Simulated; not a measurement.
# Ga_C (−1) in a 128-atom cell of C (Fd-3m)

Wanted: the geometry of Ga_C at charge −1 in C (Fd-3m), and the states that it brings. We take a cell of 128 host atoms with 1 C taken out and 1 Ga put in.

Program: an electronic-structure code. Level of theory: plane-wave PAW DFT, PBEsol; relaxation and single points of a defect supercell at fixed charge in a uniform background. Results are calculated unless marked as measured.

This is a report of a sequence of runs, with most program output left out.

## (1) Starting point

The cell holds 128 atoms: 127 C and 1 Ga. Its edges and angles: a = 10.052 Å, b = 10.052 Å, c = 10.052 Å, α = 60.0°, β = 60.0°, γ = 60.0°. It derives from C (space group Fd-3m). Nearest the centre at fractional (0.500, 0.500, 0.500): Ga85 at 0.00 Å, C86 at 1.54 Å, C54 at 1.54 Å, C78 at 1.54 Å, C84 at 1.54 Å, C53 at 2.51 Å, C55 at 2.51 Å, C83 at 2.51 Å. The cell carries charge −1.

Known beforehand: the electronic dielectric constant, 5.87, and the static one, 5.87, from a response run on this crystal (DFPT, PBEsol) at that run's own cell.

The cell's shortest repeat is 10.1 Å.

## (2) Relaxing the atoms, PBEsol

Each atom starts 0.05 Å or so off its site in a random direction: a symmetric start keeps its symmetry, and would miss off-centre moves and Jahn–Teller distortions. Forces are taken at one point at (¼, ¼, ¼). The cell holds 1 electron more than the neutral one, with a uniform background that keeps it neutral on the whole.

Input file qm1.relax/input.yaml:

```yaml
crystal:
  lattice:
    - [0.0, 7.10752372, 7.10752372]
    - [7.10752372, 0.0, 7.10752372]
    - [7.10752372, 7.10752372, 0.0]
  atoms:
    - { symbol: C, position: [0.0, 0.0, 0.0] }
    - { symbol: C, position: [0.0625, 0.0625, 0.0625] }
[... 19 atom lines left out ...]
    - { symbol: C, position: [0.0625, 0.5625, 0.5625] }
[... 1 atom line left out ...]
    - { symbol: C, position: [0.0625, 0.5625, 0.8125] }
[... 21 atom lines left out ...]
    - { symbol: C, position: [0.3125, 0.3125, 0.5625] }
    - { symbol: C, position: [0.25, 0.25, 0.75] }
    - { symbol: C, position: [0.3125, 0.3125, 0.8125] }
[... 3 atom lines left out ...]
    - { symbol: C, position: [0.3125, 0.5625, 0.3125] }
    - { symbol: C, position: [0.25, 0.5, 0.5] }
    - { symbol: C, position: [0.3125, 0.5625, 0.5625] }
    - { symbol: C, position: [0.25, 0.5, 0.75] }
    - { symbol: C, position: [0.3125, 0.5625, 0.8125] }
[... 2 atom lines left out ...]
    - { symbol: C, position: [0.25, 0.75, 0.25] }
    - { symbol: C, position: [0.3125, 0.8125, 0.3125] }
    - { symbol: C, position: [0.25, 0.75, 0.5] }
    - { symbol: C, position: [0.3125, 0.8125, 0.5625] }
    - { symbol: C, position: [0.25, 0.75, 0.75] }
[... 6 atom lines left out ...]
    - { symbol: C, position: [0.5625, 0.0625, 0.5625] }
[... 1 atom line left out ...]
    - { symbol: C, position: [0.5625, 0.0625, 0.8125] }
[... 3 atom lines left out ...]
    - { symbol: C, position: [0.5625, 0.3125, 0.3125] }
    - { symbol: C, position: [0.5, 0.25, 0.5] }
    - { symbol: C, position: [0.5625, 0.3125, 0.5625] }
    - { symbol: C, position: [0.5, 0.25, 0.75] }
    - { symbol: C, position: [0.5625, 0.3125, 0.8125] }
[... 1 atom line left out ...]
    - { symbol: C, position: [0.5625, 0.5625, 0.0625] }
    - { symbol: C, position: [0.5, 0.5, 0.25] }
    - { symbol: C, position: [0.5625, 0.5625, 0.3125] }
    - { symbol: Ga, position: [0.5, 0.5, 0.5] }
    - { symbol: C, position: [0.5625, 0.5625, 0.5625] }
    - { symbol: C, position: [0.5, 0.5, 0.75] }
    - { symbol: C, position: [0.5625, 0.5625, 0.8125] }
[... 1 atom line left out ...]
    - { symbol: C, position: [0.5625, 0.8125, 0.0625] }
    - { symbol: C, position: [0.5, 0.75, 0.25] }
    - { symbol: C, position: [0.5625, 0.8125, 0.3125] }
    - { symbol: C, position: [0.5, 0.75, 0.5] }
    - { symbol: C, position: [0.5625, 0.8125, 0.5625] }
[... 7 atom lines left out ...]
    - { symbol: C, position: [0.8125, 0.0625, 0.5625] }
[... 4 atom lines left out ...]
    - { symbol: C, position: [0.75, 0.25, 0.25] }
    - { symbol: C, position: [0.8125, 0.3125, 0.3125] }
    - { symbol: C, position: [0.75, 0.25, 0.5] }
    - { symbol: C, position: [0.8125, 0.3125, 0.5625] }
    - { symbol: C, position: [0.75, 0.25, 0.75] }
[... 2 atom lines left out ...]
    - { symbol: C, position: [0.8125, 0.5625, 0.0625] }
    - { symbol: C, position: [0.75, 0.5, 0.25] }
    - { symbol: C, position: [0.8125, 0.5625, 0.3125] }
    - { symbol: C, position: [0.75, 0.5, 0.5] }
[... 5 atom lines left out ...]
    - { symbol: C, position: [0.75, 0.75, 0.25] }
[... 4 atom lines left out ...]
    - { symbol: C, position: [0.8125, 0.8125, 0.8125] }
  host:
    repeats: [4, 4, 4]
    atoms:
      - { symbol: C, position: [0.0, 0.0, 0.0] }
      - { symbol: C, position: [0.25, 0.25, 0.25] }
total_charge: -1
basis:
  ecutwfc: 420
  xc_grid: 2
hamiltonian:
  xc: pbesol
  pseudopotentials: { kind: paw, paw: { folder: soft_1 }, xc_functional: pbe }
kpoints:
  mp_grid: { grid: [1, 1, 1], shift: [0.25, 0.25, 0.25] }
scf:
  occupations: { method: fixed }
  max_iter: 80
output:
  forces: true
  charged_corrections:
    epsilon: 5.87
    static_epsilon: 5.87
    defect_position: [0.5, 0.5, 0.5]
relax:
  f_tol: 0.02
  max_steps: 80
  random_displacement: { amplitude: 0.05, seed: 3442 }
checkpoint:
  write: "../qm1.relax.run"
  compress: false
  write_wavefunctions: true
  write_every: 100000
```

On the command line:

```sh
$ dft run input.yaml --threads 4 --pin off --max-ram 7536MiB --backend cpu --events-out ev --progress --plain --runs-dir out
```

Elapsed: 98 s, on 4 threads of Arm Neoverse V1, shared host; peak memory 1.9 GiB; 6.1 min of CPU time.

The steps of the relaxation:

```csv
step,energy less that of the first step (eV),largest force component (eV/Å)
1,0.0000,16.4789
2,-12.8215,6.0453
3,-15.6296,0.3595
4,-15.6414,0.0904
5,-15.6444,0.0502
6,-15.6453,0.0129
```

The atoms that moved most (Å, from the sites as typed, ahead of the random displacement, the mean shift of all atoms taken out):

```csv
atom,dx,dy,dz,length
C86,0.138,0.138,0.138,0.239
C84,-0.137,-0.137,0.137,0.237
C78,-0.137,0.137,-0.137,0.237
C54,0.137,-0.137,-0.137,0.237
C79,-0.024,0.033,-0.034,0.052
C61,0.033,-0.034,-0.024,0.052
C55,0.033,-0.024,-0.034,0.052
C91,-0.024,-0.034,0.033,0.052
```

The largest force component ends at 0.0129 eV/Å, within the tolerance of 0.02 eV/Å. The energy fell by 15.65 eV, counted from the randomly displaced start.

Neighbours of Ga85 at the end:

```csv
atom,distance (Å)
C54,1.776
C78,1.776
C84,1.776
C86,1.778
C117,2.557
C87,2.557
C93,2.557
C77,2.558
C83,2.558
C53,2.558
C115,2.560
C109,2.560
C55,2.560
C79,2.560
C91,2.560
C61,2.560
```

## (3) Single point

The relaxed structure is kept and the sampling changed to a 2×2×2 shifted mesh. This run also reports how far each state near the gap is spread.

The sampling is now a 2×2×2 shifted mesh.

Input file qm1.point/input.yaml:

```yaml
crystal:
  checkpoint: "../qm1.relax.run"
  host: checkpoint
total_charge: -1
basis:
  ecutwfc: 420
  xc_grid: 2
hamiltonian:
  xc: pbesol
  pseudopotentials: { kind: paw, paw: { folder: soft_1 }, xc_functional: pbe }
kpoints:
  mp_grid: { grid: [2, 2, 2], shift: [0.5, 0.5, 0.5] }
scf:
  occupations: { method: fermi_dirac, width: 0.01 }
  max_iter: 80
output:
  forces: true
  eigenvalues: true
  charged_corrections:
    epsilon: 5.87
    static_epsilon: 5.87
    defect_position: [0.5, 0.5, 0.5]
  eigenstates: { localisation: true }
  populations: true
  band_densities: [{ bands: [v1, v1] }, { bands: [c1, c1] }]
  write_density: true
  write_potential: true
  volumetric_format: npy
checkpoint:
  read: "../qm1.relax.run"
  write: "../qm1.point.run"
  compress: false
  write_wavefunctions: false
  write_every: 100000
```

Run time: 2.5 min. Hardware: 4 threads; peak memory 4.9 GiB.

Under PBEsol at a 2×2×2 shifted mesh the largest force component on this structure is 0.09 eV/Å.

From eigenstates.tsv, first k-point; energies on the run's zero. The participation number counts the atoms that a state is spread over, of 128; bands count from 0.

```csv
spin,band,energy (eV),occupation,participation,largest share on,share
both,255,12.720,2.00,107.9,C86,0.03
both,256,13.129,2.00,94.8,C54,0.05
both,257,13.130,2.00,94.8,C84,0.04
both,258,14.017,2.00,9.9,C86,0.27
both,259,14.325,2.00,13.2,C54,0.22
both,260,14.326,2.00,13.2,C84,0.18
both,261,18.160,0.00,114.2,C31,0.01
both,262,18.160,0.00,114.2,C83,0.01
both,263,18.214,0.00,114.9,C43,0.02
both,264,18.230,0.00,118.0,C71,0.01
both,265,18.230,0.00,118.0,C118,0.01
```

Under PBEsol at the first k-point of a 2×2×2 shifted mesh, the highest filled state is spread over 13 of 128 atoms, and the lowest empty one, 3.83 eV above it, is spread over 114 of 128 atoms.

Valence electrons by atom (Löwdin), nearest atoms first, with the excess over far atoms of the same element, which can also hold differences between inequivalent host sites (the log counts sites from 0):

```csv
atom,distance from the centre (Å),electrons,excess
Ga85,0.00,12.352,-
C54,1.77,4.277,0.284
C84,1.77,4.277,0.284
C78,1.78,4.277,0.284
C86,1.78,4.277,0.284
C53,2.56,3.979,-0.013
C93,2.56,3.979,-0.014
C83,2.56,3.979,-0.013
```

Smooth density of the highest filled band in the ac plane at fractional y = 0.500, through the centre, with atoms of C and Ga within 0.45 Å of it.

Values in Å⁻³, 13 rows by 16 columns, each cell a mean:
```
0.02 0.01 0.00 0.00 0.00 0.00 0.00 0.00 0.01 0.00 0.00 0.00 0.00 0.00 0.00 0.00
0.01 0.01 0.01 0.00 0.00 0.00 0.00 0.00 0.00 0.00 0.00 0.00 0.00 0.00 0.00 0.00
0.00 0.01 0.02 0.02 0.00 0.00 0.00 0.00 0.00 0.00 0.00 0.00 0.00 0.00 0.00 0.00
0.00 0.00 0.00 0.01 0.02 0.00 0.00 0.00 0.01 0.00 0.00 0.00 0.00 0.00 0.00 0.00
0.00 0.00 0.00 0.01 0.01 0.02 0.02 0.01 0.00 0.01 0.00 0.00 0.00 0.00 0.00 0.00
0.00 0.01 0.01 0.01 0.00 0.06 0.06 0.04 0.01 0.00 0.00 0.01 0.00 0.00 0.00 0.00
0.00 0.00 0.01 0.01 0.01 0.01 0.02 0.05 0.10 0.01 0.00 0.00 0.00 0.00 0.00 0.00
0.00 0.00 0.00 0.00 0.00 0.00 0.00 0.01 0.05 0.06 0.02 0.00 0.00 0.00 0.00 0.00
0.00 0.00 0.00 0.00 0.00 0.00 0.00 0.00 0.04 0.10 0.02 0.00 0.00 0.00 0.00 0.00
0.00 0.00 0.00 0.00 0.00 0.00 0.00 0.01 0.01 0.01 0.01 0.02 0.01 0.00 0.00 0.00
0.00 0.00 0.00 0.00 0.00 0.00 0.00 0.01 0.02 0.01 0.01 0.00 0.03 0.02 0.00 0.00
0.00 0.00 0.00 0.00 0.00 0.00 0.00 0.00 0.01 0.02 0.00 0.00 0.01 0.02 0.00 0.00
0.00 0.00 0.00 0.00 0.00 0.00 0.00 0.00 0.01 0.00 0.00 0.00 0.00 0.00 0.01 0.02
```
Columns run along a (10.1 Å), rows up along c (10.1 Å). Atoms in or near the plane, at fractional coordinates: C at (0.00, 0.00), C at (0.00, 0.25), C at (0.00, 0.50), C at (0.00, 0.75), C at (0.25, 0.00), C at (0.25, 0.25), C at (0.24, 0.50), C at (0.24, 0.75), C at (0.50, 0.00), C at (0.50, 0.24), Ga at (0.50, 0.50), C at (0.50, 0.75), C at (0.75, 0.00), C at (0.75, 0.24) and more.

Smooth density of the lowest empty band in the ac plane at fractional y = 0.500, through the centre, with atoms of C and Ga within 0.45 Å of it.

Ten steps, logarithmic in the rise over the least value, from '0' (0.02 × 1e-2 Å⁻³) to '9' (1.16 × 1e-2 Å⁻³), each cell a mean:
```
8875579998557998766899986568
7764457877556777776677887556
5653346775434446887653577665
6564356677534326887653477777
8555467766535665775676456689
8633468875436777544898643589
8654567786424677634799764579
7666667665443345533577666667
5677777764344323443333577766
5688777775334444554454688776
6566678654323455544677567777
7433368753102665432577633578
8413578766421454443467753579
7545677546653112344335543467
5677777678765302334433443455
6788777789976523544554675567
8787578668865654665677677689
8777789767765776677678767789
8766789987767888777778876679
7655678866776666776666654457
5433466767766435777544443344
5543356778864236887643555566
7654467777754335776666556678
8765688887557876556788865678
```
Columns run along a (10.1 Å), rows up along c (10.1 Å). Atoms in or near the plane, at fractional coordinates: C at (0.00, 0.00), C at (0.00, 0.25), C at (0.00, 0.50), C at (0.00, 0.75), C at (0.25, 0.00), C at (0.25, 0.25), C at (0.24, 0.50), C at (0.24, 0.75), C at (0.50, 0.00), C at (0.50, 0.24), Ga at (0.50, 0.50), C at (0.50, 0.75), C at (0.75, 0.00), C at (0.75, 0.24) and more.

Valence density in the ac plane at fractional y = 0.500, through the centre, with atoms of C and Ga within 0.45 Å of it. It is the smooth field of the valence electrons, not physical close to the nuclei.

Ten steps, logarithmic in the rise over the least value, from '0' (0 e/Å³) to '9' (28 e/Å³), each cell a mean:
```
4321023432102343211234321123
3321001332100133210013321001
2332001233100123320012331001
2333222233322223332222333222
3333333333333333333333333333
3322234332223333222343322234
4321123432101333211233321123
3321002332000133210013321001
2321001232100112321012332001
2333222233222222332222333222
3333333333224663223333333333
4322234432225996222343332234
3321123332112797310133321123
3321002332000244210013321001
2331001232100022210002331001
2333212233221122321112332212
3333333333333333333333333333
4322234432223343322343322234
3321123332112343211233321123
3321001332100233210023321001
2331001233100123310012332001
2333222233322223322112333222
3333333333333333333333333333
3322234432223443322343322234
```
Columns run along a (10.1 Å), rows up along c (10.1 Å). Atoms in or near the plane, at fractional coordinates: C at (0.00, 0.00), C at (0.00, 0.25), C at (0.00, 0.50), C at (0.00, 0.75), C at (0.25, 0.00), C at (0.25, 0.25), C at (0.24, 0.50), C at (0.24, 0.75), C at (0.50, 0.00), C at (0.50, 0.24), Ga at (0.50, 0.50), C at (0.50, 0.75), C at (0.75, 0.00), C at (0.75, 0.24) and more.

## (4) One more run at this charge

The first relaxation is repeated from undisplaced atoms, with a change in its input.

Input file qm1.try0/input.yaml:

```yaml
crystal:
  lattice:
    - [0.0, 7.10752372, 7.10752372]
    - [7.10752372, 0.0, 7.10752372]
    - [7.10752372, 7.10752372, 0.0]
  atoms:
    - { symbol: C, position: [0.0, 0.0, 0.0] }
    - { symbol: C, position: [0.0625, 0.0625, 0.0625] }
[... 50 atom lines left out ...]
    - { symbol: C, position: [0.25, 0.5, 0.5] }
    - { symbol: C, position: [0.3125, 0.5625, 0.5625] }
    - { symbol: C, position: [0.25, 0.5, 0.75] }
[... 21 atom lines left out ...]
    - { symbol: C, position: [0.5, 0.25, 0.5] }
    - { symbol: C, position: [0.5625, 0.3125, 0.5625] }
    - { symbol: C, position: [0.5, 0.25, 0.75] }
[... 3 atom lines left out ...]
    - { symbol: C, position: [0.5, 0.5, 0.25] }
    - { symbol: C, position: [0.5625, 0.5625, 0.3125] }
    - { symbol: Ga, position: [0.5, 0.5, 0.5] }
    - { symbol: C, position: [0.5625, 0.5625, 0.5625] }
    - { symbol: C, position: [0.5, 0.5, 0.75] }
[... 3 atom lines left out ...]
    - { symbol: C, position: [0.5, 0.75, 0.25] }
[... 36 atom lines left out ...]
    - { symbol: C, position: [0.8125, 0.8125, 0.8125] }
  host:
    repeats: [4, 4, 4]
    atoms:
      - { symbol: C, position: [0.0, 0.0, 0.0] }
      - { symbol: C, position: [0.25, 0.25, 0.25] }
total_charge: -1
basis:
  ecutwfc: 420
  xc_grid: 2
hamiltonian:
  xc: pbesol
  pseudopotentials: { kind: paw, paw: { folder: soft_1 }, xc_functional: pbe }
kpoints:
  mp_grid: { grid: [1, 1, 1], shift: [0.25, 0.25, 0.25] }
scf:
  occupations: { method: fermi_dirac, width: 0.01 }
  max_iter: 80
output:
  forces: true
  charged_corrections:
    epsilon: 5.87
    static_epsilon: 5.87
    defect_position: [0.5, 0.5, 0.5]
relax:
  f_tol: 0.02
  max_steps: 40
  escape_saddle: false
```

Wall time 87 s (4 threads); peak memory 1.8 GiB; 5.4 min of CPU time.

The change under test: symmetric start. Keys that steer the run, such as step limits, occupations and the start, can differ too, as the input shows.

The steps of the relaxation:

```csv
step,energy less that of the first step (eV),largest force component (eV/Å)
1,0.0000,10.3069
2,-6.2828,3.7667
3,-7.5854,0.5245
4,-7.6269,0.0402
5,-7.6272,0.0060
```

Forces are held to the 6 operations that the run works with; a distortion that breaks them can't arise in this run.

The atoms that moved most (Å):

```csv
atom,dx,dy,dz,length
C86,0.138,0.138,0.138,0.239
C84,-0.137,-0.137,0.137,0.237
C54,0.137,-0.137,-0.137,0.237
C78,-0.137,0.137,-0.137,0.237
C109,-0.034,0.032,-0.024,0.052
C61,0.032,-0.034,-0.024,0.052
C91,-0.024,-0.034,0.032,0.052
C115,-0.034,-0.024,0.032,0.052
```

With the change (symmetric start) the relaxation ends 0.000 eV below the first, level with it.

From the caveats of place-levels on the PBEsol run of this state at a 2×2×2 shifted mesh, each cut to its opening words:

- charge −1: it parts from the run at its places by a charge that spreads by about 1.5 Å along one vector (1.4 Å or more is wide), by its potential at epsilon 5.87, taken [...]

The relaxation ends 60 meV an atom lower, with a largest force component of 0.0060 eV/Å.

## (5) Summary of results

| Item | Value |
| --- | --- |
| charge | −1 |
| total moment | none, the run has no spin polarisation |
| energy gained in the first finished relaxation of this state as set up | 15.65 eV, from the randomly displaced start |
| largest displacement from the ideal sites | 0.24 Å |
| neighbours of Ga85 | C 1.78, C 1.78, C 1.78, C 1.78, C 2.56, C 2.56, C 2.56, C 2.56, C 2.56, C 2.56, C 2.56, C 2.56, C 2.56, C 2.56 Å |
| move of Ga85 off its site | 0.00 Å |
| highest filled state at the first k-point | spread over 13 of 128 atoms |
| lowest empty state at the first k-point | 3.83 eV above it, spread over 114 of 128 atoms |

What this shows: At charge −1 the cell relaxes by 15.65 eV from its start (a figure that depends in part on that start) in its first finished relaxation; after the last one (PBEsol) atoms stand up to 0.24 Å from the ideal sites; at the first k-point the highest filled state is spread over 13 of 128 atoms and the lowest empty one lies 3.83 eV above it. place-levels (PBEsol) holds charge −1 at 0 μB, and puts (0/−1) at 0.80 eV and (−1/−2) at 4.04 eV (with band filling) above the valence top, with a gap of 4.02 eV. The energy fell by 15.645 eV from the randomly displaced start; against the sites as typed, C86 ends farthest off, by 0.24 Å, once the mean shift is taken out. Against a neutral run at the same places, place-levels reads the difference in charge as wide (1.52 Å where it is widest against the cell, wide from 1.42 Å); the carrier so read can be that of either run. With the change (symmetric start) the relaxation ends 0.000 eV below the first, level with it. Limits: PBEsol makes the gap too small and tends to spread out bound carriers.

[Logs are printed without paths, hosts, clocks, repeated set-up lines and the standing remarks that a program may print on its own settings, such as how far it seeks lower states.]

[Hosts, paths, dates, database ids (printed as entryN), source tags and the programs' standing remarks are cut or masked in the printed files.]

[A defect's name tells the site on which it was built; relaxed atoms can leave that site.]

[For some hosts the program warned that the k-mesh of the response run may be too coarse for force constants and the static dielectric constant; such warnings are not shown here.]
